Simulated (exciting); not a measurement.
**Electron–core-hole interaction in the N K spectrum of RbNO3**

Aim: the N K absorption edge of RbNO3 with the electron–hole interaction treated explicitly, and what each term of the kernel does.

Method: X-ray absorption, core-level Bethe-Salpeter equation, exchange and statically screened direct term, Tamm-Dancoff, all-electron LAPW+lo PBEsol, in exciting sodium.

### Step 1. The starting structure

It takes space group R3m (No. 160, trigonal). The conventional cell has a = 5.639 Å, b = 5.639 Å, c = 10.381 Å, α = 90.00°, β = 90.00°, γ = 120.00°. Nearest to Rb lie 9 O at 2.92 to 3.13 Å. Nearest to O lie 1 N at 1.27 Å and 3 Rb at 2.92 to 3.13 Å. Nearest to N lie 3 O at 1.27 Å. Farther neighbours and most contacts between anions are not listed.

Structure file:

```cif
data_structure
_symmetry_space_group_name_H-M 'R3m:H'
_symmetry_Int_Tables_number 160
_cell_length_a 5.6394
_cell_length_b 5.6394
_cell_length_c 10.3808
_cell_angle_alpha 90.000
_cell_angle_beta 90.000
_cell_angle_gamma 120.000
_cell_volume 285.91
loop_
_atom_site_label
_atom_site_type_symbol
_atom_site_symmetry_multiplicity
_atom_site_Wyckoff_symbol
_atom_site_fract_x
_atom_site_fract_y
_atom_site_fract_z
_atom_site_occupancy
Rb1 Rb 3 a 0.33333 0.66667 0.17175 1
O1 O 9 b 0.12985 0.25969 0.96525 1
N1 N 3 a 0.33333 0.66667 0.63292 1
```

Differences between curves are given as r.m.s. difference over r.m.s. height.

### Step 2. Ground state

The species files are the program's own, with muffin-tin radii set in the input.

input.xml

```
<input>
  <title>RbNO3</title>
  <structure speciespath="." autormt="false" epslat="1.0e-5">
    <crystal>
      <basevect>5.3285054403 3.0764140503 6.5389557084</basevect>
      <basevect>-5.3285054403 3.0764140503 6.5389557084</basevect>
      <basevect>0.0000000000 -6.1528281005 6.5389557084</basevect>
    </crystal>
    <species speciesfile="Rb.xml" rmt="1.764">
      <atom coord="0.5050860000 0.5050860000 0.5050860000"/>
    </species>
    <species speciesfile="O.xml" rmt="1.162">
      <atom coord="0.0951000000 0.0951000000 0.7055580000"/>
      <atom coord="0.7055580000 0.0951000000 0.0951000000"/>
      <atom coord="0.0951000000 0.7055580000 0.0951000000"/>
    </species>
    <species speciesfile="N.xml" rmt="1.162">
      <atom coord="0.9662570000 0.9662570000 0.9662570000"/>
    </species>
  </structure>
  <groundstate do="fromscratch" xctype="GGA_PBE_SOL" ngridk="3 3 3" rgkmax="7" gmaxvr="16" nempty="8" swidth="0.001" maxscl="100" epsengy="1e-5"/>
</input>
```

Launch:

```bash
$ OMP_NUM_THREADS=1 mpirun -n 4 exciting
```

Numbers of over 12 decimals in the logs are rounded to 6 here.

The program printed:

```text
EXCITING SODIUM started
********************************************************************************
* Ground-state run starting from atomic densities                              *
********************************************************************************
+ Starting initialization                                                      +
[... lattice and species ...]
 Spin treatment                             :    spin-unpolarised
 Number of Bravais lattice symmetries       :      12
[...]
valence-band maximum at    7      0.3333  0.3333  0.3333
     conduction-band minimum at    7      0.3333  0.3333  0.3333
+ Self-consistent loop stopped                                                 +
 STATE.OUT is written
********************************************************************************
* Groundstate module stopped                                                   *
********************************************************************************
 Total time spent (seconds)                 :      1186.93
| EXCITING SODIUM stopped                                                      =
[key lines of the parts left out:]
Total energy                               :     -3259.20934449
Fermi energy                               :         0.08450643
```

The job ended after 20 min (4 MPI ranks of Intel Xeon at 2.50GHz (Skylake/Cascade Lake), shared host).

The mesh shows a gap of 3.08 eV. Core levels (Dirac, from the valence top):

```tsv
atom	level	energy (eV)
Rb	2s1/2	-1998.5
Rb	2p1/2	-1812.3
Rb	2p3/2	-1751.6
Rb	3s1/2	-290.0
Rb	3p1/2	-223.3
Rb	3p3/2	-214.2
Rb	3d3/2	-97.5
Rb	3d5/2	-95.9
O	1s1/2	-503.7
N	1s1/2	-380.4
```

### Step 3. A richer basis for the empty states

Each species file gets more local orbitals, built from u and its energy derivative at 0.15 Ha and u at 0.9 Ha.

input.xml is that of step 2.

SPECIES.xml, added lines

```
<lo l="L">  <!-- L = 0, 1, 2 -->
  <wf matchingOrder="0" trialEnergy="0.1500" searchE="false"/>
  <wf matchingOrder="1" trialEnergy="0.1500" searchE="false"/>
  <wf matchingOrder="0" trialEnergy="0.9000" searchE="false"/>
</lo>
```

Launch:

```bash
$ OMP_NUM_THREADS=1 mpirun -n 4 exciting
```

The program printed:

```text
EXCITING SODIUM started
********************************************************************************
* Ground-state run starting from atomic densities                              *
********************************************************************************
+ Starting initialization                                                      +
[... lattice and species ...]
 Spin treatment                             :    spin-unpolarised
 Number of Bravais lattice symmetries       :      12
[...]
valence-band maximum at    7      0.3333  0.3333  0.3333
     conduction-band minimum at    7      0.3333  0.3333  0.3333
+ Self-consistent loop stopped                                                 +
 STATE.OUT is written
********************************************************************************
* Groundstate module stopped                                                   *
********************************************************************************
 Total time spent (seconds)                 :      1106.21
| EXCITING SODIUM stopped                                                      =
[key lines of the parts left out:]
Total energy                               :     -3259.21111074
Fermi energy                               :         0.08488089
```

It took 18 min on 4 MPI ranks.

Against the first ground state the total energy moves by -10 meV an atom and the gap by 0.00 eV.

### Step 4. Screening, kernels and BSE for N atom 5

The absorber has 3 O at 1.27 Å (trigonal planar, site symmetry 3m).

input.xml, as its differences from that of step 3:

```diff
@@ -20,3 +20,20 @@
   </structure>
-  <groundstate do="fromscratch" xctype="GGA_PBE_SOL" ngridk="3 3 3" rgkmax="7" gmaxvr="16" nempty="8" swidth="0.001" maxscl="100" epsengy="1e-5"/>
+  <groundstate do="skip" xctype="GGA_PBE_SOL" ngridk="3 3 3" rgkmax="7" gmaxvr="16" nempty="8" swidth="0.001" maxscl="100" epsengy="1e-5"/>
+  <xs xstype="BSE" ngridk="3 3 3" ngridq="3 3 3" vkloff="0.097 0.273 0.493" rgkmax="7" nempty="42" gqmax="3" lmaxapwwf="5" lmaxemat="2" broad="0.01654" tevout="true">
+    <energywindow intv="13.648 15.265" points="439"/>
+    <screening screentype="full" nempty="67"/>
+    <BSE xas="true" xasspecies="3" xasatom="1" xasedge="K" bsetype="singlet" nstlxas="1 38"/>
+    <qpointset>
+      <qpoint>0 0 0</qpoint>
+    </qpointset>
+    <plan>
+      <doonly task="xsgeneigvec"/>
+      <doonly task="writepmatxs"/>
+      <doonly task="scrgeneigvec"/>
+      <doonly task="scrwritepmat"/>
+      <doonly task="screen"/>
+      <doonly task="scrcoulint"/>
+      <doonly task="exccoulint"/>
+    </plan>
+  </xs>
 </input>
```

input.xml for the last start (plan only)

```
  <plan>
    <doonly task="bse"/>
  </plan>
```

Launch:

```bash
$ OMP_NUM_THREADS=1 mpirun -n 4 exciting
$ OMP_NUM_THREADS=4 exciting
```

The program printed:

```text
| EXCITING SODIUM started for task xsgeneigvec ( 301)                          =
One-shot GS runs for BSE calculations
One-shot GS runs for k+qmt/2 grids
Info(xsgeneigvec): Generating eigenvectors for Q-point      1
Info(xsgeneigvec): Generation of eigenvectors finished
| EXCITING SODIUM started for task writepmatxs ( 320)                          =
Info(writepmatxs): Momentum matrix elements finished
| EXCITING SODIUM started for task scrgeneigvec ( 401)                         =
One-shot GS runs for BSE calculations
One-shot GS runs for k+qmt/2 grids
[...]
Info(setup_bse_block): Setting up RR part of hamiltonian
Info(setup_bse_block): Singlet spin state
Info(bse): Diagonalizing RR Hamiltonian (TDA)
Info(bse): Invoking Lapack routine ZHEEVR
      2052 eigen solutions found in the interval:
         i1=       1 i2=    2052
Info(bse): Writing excition energies and oscillator strengths to text file.
Info(makespectrum_dist): Making spectrum using formula for coupling with time reversed AR basis.
Info(makespectrum_dist): Using formalism for vanishing momentum transfer.
Info(writederived): Writing quantities derived from the macroscopic dielectric function.
Info(bselauncher): Spectrum finished for iqmt=  1
Info(bselauncher): All done for BSE type singlet
```

Run time: 38 min. Hardware: 4 MPI ranks.

Wall time by task: xsgeneigvec 2.7 min, writepmatxs 13 s, scrgeneigvec 2.7 min, scrwritepmat 21 s, screen 7.2 min, scrcoulint 12 min, exccoulint 12 min, bse 34 s.

The N K spectrum of N atom 5 (energy from the Kohn–Sham onset, core level to the lowest empty state found on the meshes used, 383.37 eV; the ground-state mesh sets it, and the shifted mesh has its lowest transition 0.00 eV above it; Im ε scaled to the maximum of the singlet run; cut below the end of the band set):

```tsv
E (eV)	isotropic	ε ⊥ c	ε ∥ c
-10.5	0.01	0.00	0.03
-10.0	0.01	0.00	0.04
-9.5	0.02	0.00	0.05
-9.0	0.03	0.00	0.09
-8.5	0.06	0.00	0.16
-8.0	0.13	0.00	0.37
-7.5	0.36	0.01	1.07
-7.0	0.38	0.01	1.13
-6.5	0.14	0.01	0.39
-6.0	0.06	0.01	0.17
-5.5	0.04	0.01	0.09
-5.0	0.03	0.01	0.06
-4.5	0.02	0.01	0.04
-4.0	0.02	0.02	0.03
-3.5	0.02	0.02	0.02
-3.0	0.02	0.03	0.02
-2.5	0.03	0.04	0.01
-2.0	0.04	0.05	0.01
-1.5	0.05	0.07	0.01
-1.0	0.09	0.13	0.01
-0.5	0.17	0.25	0.01
0.0	0.42	0.63	0.01
0.5	0.98	1.47	0.01
1.0	0.51	0.76	0.01
1.5	0.23	0.34	0.01
2.0	0.17	0.24	0.01
2.5	0.17	0.24	0.02
3.0	0.17	0.24	0.01
3.5	0.12	0.18	0.01
4.0	0.09	0.14	0.01
4.5	0.07	0.10	0.01
5.0	0.06	0.08	0.01
5.5	0.05	0.07	0.01
6.0	0.04	0.05	0.02
6.5	0.03	0.04	0.02
7.0	0.03	0.03	0.03
7.5	0.03	0.02	0.04
8.0	0.03	0.02	0.04
8.5	0.02	0.02	0.04
9.0	0.03	0.02	0.04
9.5	0.02	0.01	0.04
10.0	0.02	0.02	0.04
10.5	0.03	0.02	0.04
11.0	0.03	0.02	0.04
11.5	0.03	0.02	0.04
12.0	0.02	0.02	0.03
12.5	0.02	0.02	0.03
13.0	0.03	0.03	0.04
13.5	0.03	0.03	0.04
14.0	0.03	0.02	0.03
14.5	0.02	0.02	0.04
15.0	0.02	0.02	0.03
15.5	0.02	0.01	0.03
16.0	0.02	0.01	0.03
16.5	0.02	0.01	0.03
17.0	0.02	0.01	0.03
17.5	0.02	0.02	0.03
18.0	0.02	0.02	0.03
18.5	0.02	0.02	0.03
19.0	0.03	0.02	0.03
19.5	0.03	0.03	0.04
20.0	0.04	0.03	0.04
20.5	0.03	0.03	0.04
21.0	0.03	0.03	0.03
21.5	0.03	0.02	0.03
22.0	0.03	0.02	0.04
```

Maxima (height): -7.3 eV (0.48) and 0.5 eV (1.00).

The Hamiltonian has 2052 rows. The lowest groups of eigenvalues and the brightest ones, on the scale above (the program counts from the shifted mesh's onset, 0.00 eV higher). Core spinors bring spin-forbidden partners, so dark means forbidden by spin or by symmetry, and the shifted mesh splits states that symmetry would keep together:

```tsv
energy (eV)	states within 10 meV	relative strength
-7.475	1	dark
-7.235	1	0.49
-1.595	1	dark
-1.563	1	dark
-1.224	2	dark
-1.161	2	dark
0.528	2	1.00
0.866	2	0.013
2.535	2	0.012
2.826	2	0.013
2.936	2	0.016
3.110	2	0.015
```

### Step 5. Independent particles

input.xml, as its differences from that of step 4:

```diff
@@ -24,3 +24,3 @@
     <screening screentype="full" nempty="67"/>
-    <BSE xas="true" xasspecies="3" xasatom="1" xasedge="K" bsetype="singlet" nstlxas="1 38"/>
+    <BSE xas="true" xasspecies="3" xasatom="1" xasedge="K" bsetype="IP" nstlxas="1 38"/>
     <qpointset>
@@ -29,9 +29,3 @@
     <plan>
-      <doonly task="xsgeneigvec"/>
-      <doonly task="writepmatxs"/>
-      <doonly task="scrgeneigvec"/>
-      <doonly task="scrwritepmat"/>
-      <doonly task="screen"/>
-      <doonly task="scrcoulint"/>
-      <doonly task="exccoulint"/>
+      <doonly task="bse"/>
     </plan>
```

Launch:

```bash
$ OMP_NUM_THREADS=4 exciting
```

The program printed:

```text
| EXCITING SODIUM started for task bse ( 445)                                  =
Info(bselauncher): Init time:    2.519398
Info(bselauncher): Setting up and diagonalizing BSE Hamiltonian.
Info(bselauncher): Using momentum transfer vectors from list :   1 to  1
Info(bselauncher): Distributing qmt-points over   1 processes.
Info(bselauncher): BSE type: IP
Info(bselauncher): Momentum transfer list index: iqmt=  1
Info(bselauncher): Momentum transfer: vqmtl=   0.000   0.000   0.000
Info(bse): Inspecting occupations...
Info(setranges_modxs): Number of non-reduced k-points:       27
[...]
highest unoccupied state:  54
  Opening gap with a scissor of:      0.000/H      0.000/eV
Info(select_transitions): Number of participating transitions:    2052
Info(bse): Selecting transitions...
Info(bse):bsegap (eV):   383.375256
Info(bse): IP requested, nothing much to do
Info(bse): Writing excition energies and oscillator strengths to text file.
Info(makespectrum_dist): Making spectrum using formula for coupling with time reversed AR basis.
Info(makespectrum_dist): Using formalism for vanishing momentum transfer.
Info(writederived): Writing quantities derived from the macroscopic dielectric function.
Info(bselauncher): Spectrum finished for iqmt=  1
Info(bselauncher): All done for BSE type IP
```

Run time: 4.5 s. Hardware: 4 threads.

Maxima (height): 0.3 eV (0.41) and 10.3 eV (0.55). The spectrum differs from the singlet run by 96 % r.m.s. The highest maximum lies at 10.3 eV (0.55), against 0.5 eV (1.00).

### Step 6. Exchange alone

input.xml, as its differences from that of step 5:

```diff
@@ -24,3 +24,3 @@
     <screening screentype="full" nempty="67"/>
-    <BSE xas="true" xasspecies="3" xasatom="1" xasedge="K" bsetype="IP" nstlxas="1 38"/>
+    <BSE xas="true" xasspecies="3" xasatom="1" xasedge="K" bsetype="RPA" nstlxas="1 38"/>
     <qpointset>
```

Launch:

```bash
$ OMP_NUM_THREADS=4 exciting
```

The program printed:

```text
| EXCITING SODIUM started for task bse ( 445)                                  =
Info(bselauncher): Init time:    2.319448
Info(bselauncher): Setting up and diagonalizing BSE Hamiltonian.
Info(bselauncher): Using momentum transfer vectors from list :   1 to  1
Info(bselauncher): Distributing qmt-points over   1 processes.
Info(bselauncher): BSE type: RPA
Info(bselauncher): Momentum transfer list index: iqmt=  1
Info(bselauncher): Momentum transfer: vqmtl=   0.000   0.000   0.000
Info(bse): Inspecting occupations...
Info(setranges_modxs): Number of non-reduced k-points:       27
[...]
Info(setup_bse_block): Setting up RR part of hamiltonian
Info(setup_bse_block): Using RPA approximation
Info(bse): Diagonalizing RR Hamiltonian (TDA)
Info(bse): Invoking Lapack routine ZHEEVR
      2052 eigen solutions found in the interval:
         i1=       1 i2=    2052
Info(bse): Writing excition energies and oscillator strengths to text file.
Info(makespectrum_dist): Making spectrum using formula for coupling with time reversed AR basis.
Info(makespectrum_dist): Using formalism for vanishing momentum transfer.
Info(writederived): Writing quantities derived from the macroscopic dielectric function.
Info(bselauncher): Spectrum finished for iqmt=  1
Info(bselauncher): All done for BSE type RPA
```

Wall time 28 s (4 threads).

Maxima (height): 0.5 eV (0.41) and 10.6 eV (0.54). Against the independent-particle run the r.m.s. difference is 22 %. Moving the earlier curve by +0.2 eV leaves 6 %. The highest maximum lies at 10.6 eV (0.54), against 10.3 eV (0.55).

### Step 7. Broadening

Changed against the first singlet run: half width (eV) from 0.45 to 0.11.

input.xml, as its differences from that of step 6:

```diff
@@ -21,6 +21,6 @@
   <groundstate do="skip" xctype="GGA_PBE_SOL" ngridk="3 3 3" rgkmax="7" gmaxvr="16" nempty="8" swidth="0.001" maxscl="100" epsengy="1e-5"/>
-  <xs xstype="BSE" ngridk="3 3 3" ngridq="3 3 3" vkloff="0.097 0.273 0.493" rgkmax="7" nempty="42" gqmax="3" lmaxapwwf="5" lmaxemat="2" broad="0.01654" tevout="true">
-    <energywindow intv="13.648 15.265" points="439"/>
+  <xs xstype="BSE" ngridk="3 3 3" ngridq="3 3 3" vkloff="0.097 0.273 0.493" rgkmax="7" nempty="42" gqmax="3" lmaxapwwf="5" lmaxemat="2" broad="0.00404" tevout="true">
+    <energywindow intv="13.648 15.265" points="1199"/>
     <screening screentype="full" nempty="67"/>
-    <BSE xas="true" xasspecies="3" xasatom="1" xasedge="K" bsetype="RPA" nstlxas="1 38"/>
+    <BSE xas="true" xasspecies="3" xasatom="1" xasedge="K" bsetype="singlet" nstlxas="1 38"/>
     <qpointset>
```

Launch:

```bash
$ OMP_NUM_THREADS=4 exciting
```

The program printed:

```text
| EXCITING SODIUM started for task bse ( 445)                                  =
Info(bselauncher): Init time:    1.917391
Info(bselauncher): Setting up and diagonalizing BSE Hamiltonian.
Info(bselauncher): Using momentum transfer vectors from list :   1 to  1
Info(bselauncher): Distributing qmt-points over   1 processes.
Info(bselauncher): BSE type: singlet
Info(bselauncher): Momentum transfer list index: iqmt=  1
Info(bselauncher): Momentum transfer: vqmtl=   0.000   0.000   0.000
Info(bse): Inspecting occupations...
[...]
Info(setup_bse_block): Setting up RR part of hamiltonian
Info(setup_bse_block): Singlet spin state
Info(bse): Diagonalizing RR Hamiltonian (TDA)
Info(bse): Invoking Lapack routine ZHEEVR
      2052 eigen solutions found in the interval:
         i1=       1 i2=    2052
Info(bse): Writing excition energies and oscillator strengths to text file.
Info(makespectrum_dist): Making spectrum using formula for coupling with time reversed AR basis.
Info(makespectrum_dist): Using formalism for vanishing momentum transfer.
Info(writederived): Writing quantities derived from the macroscopic dielectric function.
Info(bselauncher): Spectrum finished for iqmt=  1
Info(bselauncher): All done for BSE type singlet
```

The job ended after 20 s (4 threads).

Against the singlet run the r.m.s. difference is 126 %. The highest maximum lies at 0.5 eV (3.98), against 0.5 eV (1.00). Only the width of each line changes; the area stays. A table step wider than the lines misses their tops.

```tsv
E (eV)	first run	this run
-9.0	0.03	0.01
-8.0	0.13	0.04
-7.0	0.38	0.35
-6.0	0.06	0.02
-5.0	0.03	0.01
-4.0	0.02	0.00
-3.0	0.02	0.01
-2.0	0.04	0.01
-1.0	0.09	0.02
0.0	0.42	0.17
1.0	0.51	0.25
2.0	0.17	0.11
3.0	0.17	0.18
4.0	0.09	0.10
5.0	0.06	0.05
6.0	0.04	0.04
7.0	0.03	0.02
8.0	0.03	0.02
9.0	0.03	0.03
10.0	0.02	0.02
11.0	0.03	0.02
12.0	0.02	0.02
13.0	0.03	0.04
14.0	0.03	0.03
15.0	0.02	0.02
16.0	0.02	0.01
17.0	0.02	0.02
18.0	0.02	0.02
19.0	0.03	0.03
20.0	0.04	0.04
21.0	0.03	0.03
22.0	0.03	0.03
```

### Step 8. From independent particles to the full kernel

```tsv
level	curve passes 0.15 (eV)	highest maximum (eV)	its height
IP	-0.3	10.3	0.55
RPA	-0.1	10.6	0.54
singlet	-7.9	0.5	1.00
```

```tsv
E (eV)	IP	RPA	singlet
-9.0	0.00	0.00	0.03
-8.0	0.00	0.00	0.13
-7.0	0.00	0.00	0.38
-6.0	0.00	0.00	0.06
-5.0	0.00	0.00	0.03
-4.0	0.01	0.01	0.02
-3.0	0.01	0.01	0.02
-2.0	0.02	0.02	0.04
-1.0	0.05	0.04	0.09
0.0	0.30	0.19	0.42
1.0	0.13	0.20	0.51
2.0	0.03	0.04	0.17
3.0	0.02	0.02	0.17
4.0	0.03	0.03	0.09
5.0	0.04	0.04	0.06
6.0	0.05	0.05	0.04
7.0	0.08	0.07	0.03
8.0	0.11	0.09	0.03
9.0	0.23	0.17	0.03
10.0	0.48	0.38	0.02
11.0	0.35	0.45	0.03
12.0	0.17	0.21	0.02
13.0	0.10	0.12	0.03
14.0	0.06	0.06	0.03
15.0	0.06	0.06	0.02
16.0	0.05	0.06	0.02
17.0	0.05	0.05	0.02
18.0	0.03	0.04	0.02
19.0	0.03	0.03	0.03
20.0	0.03	0.03	0.04
21.0	0.04	0.04	0.03
22.0	0.05	0.05	0.03
```

### Step 9. Results

```json
{
 "absorber and edge": "N K, atom 5",
 "surroundings": "3 O at 1.27 Å (trigonal planar, site symmetry 3m)",
 "first bright state": "-7.24 eV from the Kohn–Sham onset, on this mesh",
 "highest maximum": "0.5 eV",
 "cost of the BSE run": "38 min on 4 MPI ranks of Intel Xeon at 2.50GHz (Skylake/Cascade Lake), shared host; the last task ran on as many threads"
}
```

Is a core exciton bound? Yes on this mesh: the first bright state (over 5 % of the brightest) lies at -7.24 eV from the Kohn–Sham onset; weaker or dark states reach down to -7.48 eV. Changing the half width (eV) from 0.45 to 0.11 alters the spectrum by 126 % r.m.s. Exchange alone changes the independent-particle spectrum by 22 % r.m.s. A mesh of 27 points doesn't converge binding energies, and fine structure above the first lines is partly noise of the mesh. Exchange and the short-range direct term aren't converged in the kernel cutoff. The zero comes from the unshifted 3×3×3 ground-state mesh; it is exact only where the band minimum lies on that mesh. The Kohn–Sham onset, 383 eV, is no photon energy: the scale needs a rigid shift. Bands and screening come from semilocal DFT, whose small gap overscreens. Vibrations and energy-dependent lifetimes are left out. The structure is a Materials Project entry, computed there, and may be a hypothetical form.

[Banner, clock and machine lines of the logs are left out without a mark of their own.]

[Logs are printed without paths, hosts, clocks, repeated set-up lines and the standing remarks that a program may print on its own settings, such as how far it seeks lower states.]

[Hosts, paths, dates, database ids (printed as entryN), source tags and the programs' standing remarks are cut or masked in the printed files.]
